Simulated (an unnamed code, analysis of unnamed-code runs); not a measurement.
# MgS (Fm-3m): Sn_Mg, q = 0, part 2 of 2

Aim: the structure, spin and electronic states of Sn_Mg in MgS (Fm-3m) with charge 0. The model is a cell of 64 host atoms with 1 Mg taken out and 1 Sn put in.

unnamed code; plane-wave PAW DFT, PBEsol; relaxation and single points of a defect supercell.

So far: The starting structure; Relaxing the atoms, PBEsol.

## (3) Single point

Level of this step: plane-wave PAW DFT, PBEsol; single point of a neutral defect supercell on the structure relaxed with PBEsol (unnamed code).

The relaxed structure is kept and the sampling changed to a 2×2×2 shifted mesh. This run also reports how far each state near the gap is spread.

The sampling is now a 2×2×2 shifted mesh.

Input file q0.point/input.yaml:

```yaml
crystal:
  checkpoint: "../q0.relax_smeared.run"
  host: checkpoint
basis:
  ecutwfc: 420
  xc_grid: 2
hamiltonian:
  xc: pbesol
kpoints:
  mp_grid: { grid: [2, 2, 2], shift: [0.5, 0.5, 0.5] }
scf:
  occupations: { method: fermi_dirac, width: 0.01 }
  max_iter: 80
output:
  forces: true
  eigenvalues: true
  charged_corrections:
    epsilon: 5.53
    static_epsilon: 14.81
    defect_position: [0.5, 0.5, 0.5]
  eigenstates: { localisation: true }
  populations: true
  band_densities: [{ bands: [v1, v1] }, { bands: [c1, c1] }]
  write_density: true
  write_potential: true
  volumetric_format: npy
  elf: true
checkpoint:
  read: "../q0.relax_smeared.run"
  write: "../q0.point.run"
  compress: false
  write_wavefunctions: false
  write_every: 100000
```

Started as:

```sh
> dft run input.yaml --threads 4 --pin off --max-ram 14131MiB --backend cpu --events-out ev --progress --plain --runs-dir out
```

Numbers of over 12 decimals in the logs are rounded to 6 here.

The program printed:

```text
[...]
crystal.checkpoint: the structure is that of <dir>, a `relax` run, at its step 5: its result, under pbesol at a charge of 0 e; 64 atoms read, 0 with a starting moment; crystal.structure_sha256 for this input is
[...]
Crystal: 64 atoms, lattice volume = 1113.210 Å³
Basis set: ecut = 420 eV, 21823 PW (Γ), exchange–correlation on 144×144×144 points (8 copies of the dense FFT grid, shifted against one another)
Bands: 322, of which v1, the nominal top of the filled ones, is band 258 counted from 1 (257 counted from 0)
Symmetry: 1 space group operations
[...]
k-points: 4 of 8 (time reversal used)
[...]
SCF iter   7: F=-93632.224317 eV  HF=-93632.224317 eV  |F-HF|=3.96e-9  |Δ(HF+E_count)|=   1.38e-8  Δρ=5.91e-7  dr2=6.28e-9  ethr=1.94e-11  ⟨swp⟩=17.8  Hψ=10551  notcnv=0
SCF 1 converged in 7 iterations: F = -93632.224317 eV  dr2 = 6.28e-9
[...]
SCF converged after 7 iterations
Free energy (F): -93632.224317 eV
[...]
Internal energy: -93632.224317 eV  (E = F + TS)
E sigma→0 (E₀):  -93632.224317 eV
Fermi energy:    8.784214 eV
[...]
--- Forces (eV/Å), atoms counted from 1 ---
  atom   1  Mg    -0.00025111     0.00011239     0.00034445
  atom   2  Mg    -0.00004937     0.00616078     0.00597636
  [... 9 atoms left out ...]
  atom  12  Mg     0.04999049     0.05038667    -0.00007579
  [... 18 atoms left out ...]
  atom  31  S     -0.13951216    -0.00025770    -0.00043218
  [... 10 atoms left out ...]
  atom  42  Mg    -0.00012837     0.04986326    -0.04935307
  [... 1 atom left out ...]
  atom  44  Mg    -0.04967760     0.05007103    -0.00047303
  [... 1 atom left out ...]
  atom  46  S      0.00017045    -0.13968469    -0.00034693
  [... 6 atoms left out ...]
  atom  53  S      0.00073613     0.00031321    -0.14087461
  [... 3 atoms left out ...]
  atom  57  Sn     0.00030587    -0.00010392     0.00053828
  [... 3 atoms left out ...]
  atom  61  S      0.00033766     0.00065853     0.13859066
  atom  62  S      0.00003352     0.13948400    -0.00008111
  atom  63  S      0.13925726     0.00036589    -0.00004181
  [... 1 atom left out ...]
  max |Σ_I F_I| component: 2.68e-5 eV/Å
--- Band table (eV) ---
[...]
[... further k-points left out ...]
--- Löwdin populations: 64 sites ---
  site symbol       q [e]
     0     Mg      8.5635
     1     Mg      8.5621
  [... 9 atoms left out ...]
    11     Mg      8.5564
  [... 18 atoms left out ...]
    30      S      7.0989
  [... 10 atoms left out ...]
    41     Mg      8.5564
  [... 1 atom left out ...]
    43     Mg      8.5564
  [... 1 atom left out ...]
    45      S      7.0990
  [... 6 atoms left out ...]
    52      S      7.0989
  [... 3 atoms left out ...]
    56     Sn     13.6772
  [... 3 atoms left out ...]
    60      S      7.0990
    61      S      7.0990
    62      S      7.0990
  [... 1 atom left out ...]
  spilling = 0.009532 (of n_electrons = 516.000000)
--- Band densities, each state counted as filled ---
  window                                       electrons  max residual (eV)  cut levels
  bands: [v1, v1]                               2.000000             3.3e-9           0
  bands: [c1, c1]                               2.000000             2.3e-4           4
```

The job ended after 1.8 min (4 threads of Arm Neoverse V2, shared host; peak memory 5.9 GiB).

Under PBEsol at a 2×2×2 shifted mesh the largest force component on this structure is 0.14 eV/Å, so it isn't at rest in these settings.

States next to the filling edge at the first k-point, on the run's own zero (eigenstates.tsv). The participation number counts the atoms that a state is spread over, of 64; bands count from 0.

```tsv
spin	band	energy (eV)	occupation	participation	largest share on	share
both	252	6.285	2.00	34.7	S6	0.05
both	253	6.285	2.00	34.7	S5	0.04
both	254	6.290	2.00	34.2	S14	0.04
both	255	6.518	2.00	39.7	S5	0.03
both	256	6.518	2.00	39.7	S6	0.03
both	257	7.636	2.00	10.5	Sn57	0.24
both	258	9.939	0.00	44.9	Mg34	0.03
both	259	9.939	0.00	44.9	Mg19	0.04
both	260	10.185	0.00	32.0	Sn57	0.10
both	261	10.738	0.00	13.6	Sn57	0.21
both	262	10.738	0.00	13.6	Sn57	0.21
```

Under PBEsol at the first k-point of a 2×2×2 shifted mesh, the highest filled state is spread over 10 of 64 atoms, and the lowest empty one, 2.30 eV above it, is spread over 45 of 64 atoms.

Löwdin populations of the atoms near the centre, and their excess over far atoms of the same element, which can also hold differences between inequivalent host sites (the log counts sites from 0):

```tsv
atom	distance from the centre (Å)	electrons	excess
Sn57	0.01	13.677	-
S46	2.69	7.099	-0.185
S61	2.70	7.099	-0.185
S63	2.70	7.099	-0.185
S31	2.70	7.099	-0.185
S53	2.70	7.099	-0.185
S62	2.71	7.099	-0.185
Mg42	3.70	8.556	-0.007
```

Smooth density of the highest filled band in the ac plane at fractional y = 0.500, through the centre, with atoms of Mg and S and Sn within 0.45 Å of it.

Ten even steps from '_' (-0.18 Å⁻³) to '@' (0.08 Å⁻³), each cell a mean:
```
##########################################################
##########################################################
##########################%%%%%%##########################
##########################%%@@@@%%########################
##########################%%@@%%##########################
##########################################################
##########################%%@@%%%%########################
##########################################################
##########################################################
##########################%%@@@@%%########################
########%%%%####%%######@@@@%%@@@@%%####%%%%####%%%%######
######%%@@@@####@@%%##%%@@##__::@@@@####%%%%##@@@@%%%%####
######%%%%@@####%%####%%@@%%--++@@@@####%%%%##%%@@%%######
########################%%@@@@@@@@%%######################
############################%%%%##########################
##########################################################
##########################%%%%%%##########################
##########################%%%%%%##########################
##########################################################
##########################%%@@@@##########################
##########################%%@@%%##########################
############################%%############################
##########################################################
##########################################################
```
Columns run along a (10.4 Å), rows up along c (10.4 Å). Atoms in or near the plane, at fractional coordinates: Mg at (0.00, 0.00), Mg at (0.25, 0.25), S at (0.00, 0.25), S at (0.25, 0.00), Mg at (0.00, 0.50), Mg at (0.25, 0.75), S at (0.00, 0.75), S at (0.24, 0.50), Mg at (0.50, 0.00), Mg at (0.75, 0.25), S at (0.50, 0.24), S at (0.75, 0.00), Sn at (0.50, 0.50), Mg at (0.75, 0.75) and more.

Smooth density of the lowest empty band in the ac plane at fractional y = 0.500, through the centre, with atoms of Mg and S and Sn within 0.45 Å of it.

Values in units of 1e-3 Å⁻³, 13 rows by 16 columns, each cell a mean:
```
0.0 0.1 0.6 2.2 2.6 1.1 0.2 0.0 0.0 0.1 0.6 2.3 2.5 1.1 0.2 0.0
0.4 0.4 1.5 3.3 3.7 2.1 0.7 0.3 0.4 0.5 1.6 3.4 3.7 2.1 0.7 0.3
2.1 2.2 3.8 3.7 3.9 4.4 2.7 2.0 1.8 2.4 4.1 3.9 3.9 3.9 2.5 2.1
2.3 2.7 4.1 3.9 4.4 4.6 2.9 2.6 2.7 2.6 4.4 4.0 4.5 4.1 3.0 2.5
0.8 0.7 2.2 4.2 4.4 2.8 0.9 0.6 0.7 0.6 2.2 4.1 4.5 2.9 1.0 0.6
0.0 0.1 0.7 2.4 2.7 0.9 0.2 0.1 0.1 0.1 0.6 2.2 2.9 1.1 0.2 0.1
0.0 0.1 0.8 1.8 2.7 1.4 0.1 0.2 0.3 0.1 0.7 2.9 1.7 1.3 0.2 0.0
0.1 0.2 0.8 2.7 2.8 1.0 0.3 0.1 0.1 0.2 0.7 2.3 3.1 1.3 0.3 0.1
1.3 1.0 2.8 4.4 4.5 3.5 1.3 1.0 1.3 1.0 2.8 4.4 4.5 3.5 1.4 1.1
2.2 3.0 4.3 3.9 4.7 4.6 3.3 2.7 2.5 3.0 4.6 3.9 4.9 4.1 3.3 2.6
1.8 1.6 3.3 3.7 3.8 4.1 2.1 1.6 1.6 1.8 3.6 4.0 3.7 3.7 1.9 1.6
0.2 0.3 1.1 2.8 3.3 1.5 0.5 0.2 0.2 0.3 1.1 2.8 3.3 1.5 0.4 0.2
0.0 0.1 0.7 2.2 2.4 1.3 0.2 0.0 0.0 0.1 0.7 2.4 2.2 1.3 0.2 0.0
```
Columns run along a (10.4 Å), rows up along c (10.4 Å). Atoms in or near the plane, at fractional coordinates: Mg at (0.00, 0.00), Mg at (0.25, 0.25), S at (0.00, 0.25), S at (0.25, 0.00), Mg at (0.00, 0.50), Mg at (0.25, 0.75), S at (0.00, 0.75), S at (0.24, 0.50), Mg at (0.50, 0.00), Mg at (0.75, 0.25), S at (0.50, 0.24), S at (0.75, 0.00), Sn at (0.50, 0.50), Mg at (0.75, 0.75) and more.

ELF in the ac plane at fractional y = 0.500, through the centre, with atoms of Mg and S and Sn within 0.45 Å of it. It is the smooth field of the valence electrons, not physical close to the nuclei.

Ten even steps from '_' (0.00) to '@' (0.87), each cell a mean:
```
==--..==@@@@**--**@@@@==..--====::..##@@%%==--%%@@%%::::==
::..__--##@@@@@@@@@@**::__..::..__..==%%@@@@@@@@%%++..__..
++==--..--**%%%%%%**::..--++****++::..==##%%%%##==::::==++
@@@@##==..............==##@@@@@@@@**::............::++%%@@
##@@@@##::__------__::##@@%%++##@@@@**__..----::__++%%@@%%
__**@@@@::::==::==..--@@@@**__::%%@@##__------==__**@@%%::
--##@@%%::..======..--%%@@%%++**@@@@**__::====--__**@@@@++
@@@@%%**::__......__::++##%%@@%%%%**--____....____--##@@@@
%%##++::..--++++++--....--==++====::....==++++==::..--**%%
......::++%%@@@@@@##--..::--------::..==%%@@@@@@##--......
--::__++@@@@%%##@@@@++------..::------##@@%%##@@@@##::..--
--==..++@@%%::..**@@**----..____::--==%%%%--__++@@@@::::==
==--..++@@@@++--##@@++----..____::----%%@@++--##@@%%::::==
....__==##@@@@@@@@%%==::----------::::**@@@@@@@@%%**::__..
====::..--**%%%%%%++::..::--------....--##%%%%##++::..--==
@@@@##--....::::::....::++**####**==......::::::..::++%%@@
%%@@@@##::__::--::__::##@@@@%%@@@@%%++__..----..__++%%@@%%
..**@@@@::::==--==..--@@@@##..==@@@@##__------==__**@@@@--
--##@@%%::..==--==..--%%@@##..--%%@@##__--====--__**@@@@++
@@@@@@**::__..::..__::**@@@@%%@@@@%%==..__..::____==##@@@@
%%%%++::..--======--..::**%%@@@@##==..::========::..--##%%
::::..::==%%@@@@@@%%==..::::::::::..::**%%@@@@@@**--....::
--::__==%%@@%%##%%@@%%--__::----....**@@@@%%%%@@@@**....--
--==..==@@@@==__==@@@@==..==------..##@@%%::..##@@%%::::==
```
Columns run along a (10.4 Å), rows up along c (10.4 Å). Atoms in or near the plane, at fractional coordinates: Mg at (0.00, 0.00), Mg at (0.25, 0.25), S at (0.00, 0.25), S at (0.25, 0.00), Mg at (0.00, 0.50), Mg at (0.25, 0.75), S at (0.00, 0.75), S at (0.24, 0.50), Mg at (0.50, 0.00), Mg at (0.75, 0.25), S at (0.50, 0.24), S at (0.75, 0.00), Sn at (0.50, 0.50), Mg at (0.75, 0.75) and more.

## (4) What came out

| Quantity | Value |
| --- | --- |
| charge | 0 |
| total moment | none, the run has no spin polarisation |
| energy gained in the first finished relaxation of this state as set up | 0.93 eV, from the randomly displaced start |
| largest displacement from the ideal sites | 0.11 Å |
| neighbours of Sn57 | S 2.70, S 2.70, S 2.70, S 2.70, S 2.70, S 2.70 Å |
| move of Sn57 off its site | 0.00 Å |
| highest filled state at the first k-point | spread over 10 of 64 atoms |
| lowest empty state at the first k-point | 2.30 eV above it, spread over 45 of 64 atoms |

In words: At charge 0 the cell relaxes by 0.93 eV from its start (a figure that depends in part on that start) in its first finished relaxation; after the last one (PBEsol) atoms stand up to 0.11 Å from the ideal sites; at the first k-point the highest filled state is spread over 10 of 64 atoms and the lowest empty one lies 2.30 eV above it. place-levels (PBEsol) holds charge 0 at 0 μB, and puts (+1/0) at 0.92 eV above the valence top, with a gap of 2.73 eV. The energy fell by 0.932 eV from the randomly displaced start; against the sites as typed, S61 ends farthest off, by 0.11 Å, once the mean shift is taken out. Limits: PBEsol makes the gap too small and tends to spread out bound carriers; spin–orbit coupling, which can matter with heavy atoms, is left out; force components of up to 0.14 eV/Å remain in a run at the final settings.

[Logs are printed without paths, hosts, clocks, repeated set-up lines and the standing remarks that a program may print on its own settings, such as how far it seeks lower states.]

[Hosts, paths, dates, database ids (printed as entryN), source tags and the programs' standing remarks are cut or masked in the printed files.]

[A defect's name tells the site on which it was built; relaxed atoms can leave that site.]

[For some hosts the program warned that the k-mesh of the response run may be too coarse for force constants and the static dielectric constant; such warnings are not shown here.]
